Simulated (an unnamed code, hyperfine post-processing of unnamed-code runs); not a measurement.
# A contact shift by hand: 7Li in LiNiPO4

A spin-polarised calculation (DFT, PBEsol+U, plane-wave PAW, default files (PAW set soft_2), collinear spin, scalar-relativistic; the unnamed code) with all Ni moments parallel (S = 1 each) puts a spin density ρ↑ − ρ↓ of 0.003309 e/Å³, counted along the moments, at one Li nucleus (4 Ni through links of 105 to 110° (3) and 117° (1)). Take g = 2, spin-only moments and Θ = 0 K (a pure Curie law); γ/2π of 7Li is 16.5483 MHz/T.

**Task.** Find the contact field, the hyperfine constant and the contact shift at 298 K and 360 K, supposing that the crystal is a paramagnet with these local moments at both.

1. A spin density ρ_s carries a moment density μB ρ_s, and the contact field is B_c = (2μ₀/3) μB ρ_s. For 1 e/Å³ that is 7.769 T, so B_c = 0.02571 T.

2. With H = A S·I summed over the ions, A = γB_c/(2πS) = 16.5483 × 0.02571 / 1 = 0.425 MHz.

3. In a field B0 the paramagnet reaches only a fraction of saturation, M/M_sat = g μB (S + 1) B0 / [3 k_B (T − Θ)]. At 298 K this is 3.0054e-03 per tesla, or 1.41 % at 4.7 T.

4. The shift is that fraction of B_c over B0, so B0 drops out: δ = 0.02571 × 3.0054e-03 × 10⁶ = 77 ppm at 298 K.

5. At 360 K it scales by (298 − Θ)/(360 − Θ) = 0.828, to 64 ppm.

6. The sign says that the spin at the nucleus is parallel to the Ni moments, as where half-filled orbitals delocalise onto the site. Over this level and the 2 others of the session's ladder with the same moment and an open gap (any hybrids aside), the field runs from 0.0197 to 0.0301 T. Orbital and pseudocontact parts are not included.

Run time: 2.1 min on 4 threads of Arm Neoverse V2, shared host (unnamed code, SCF and fields at the nuclei, PBEsol+U, spin-polarised, LiNiPO4, 28 atoms, k-mesh 3×4×3, cutoff 420 eV).

[Hosts, paths, dates, database ids (printed as entryN), source tags and the programs' standing remarks are cut or masked in the printed files.]
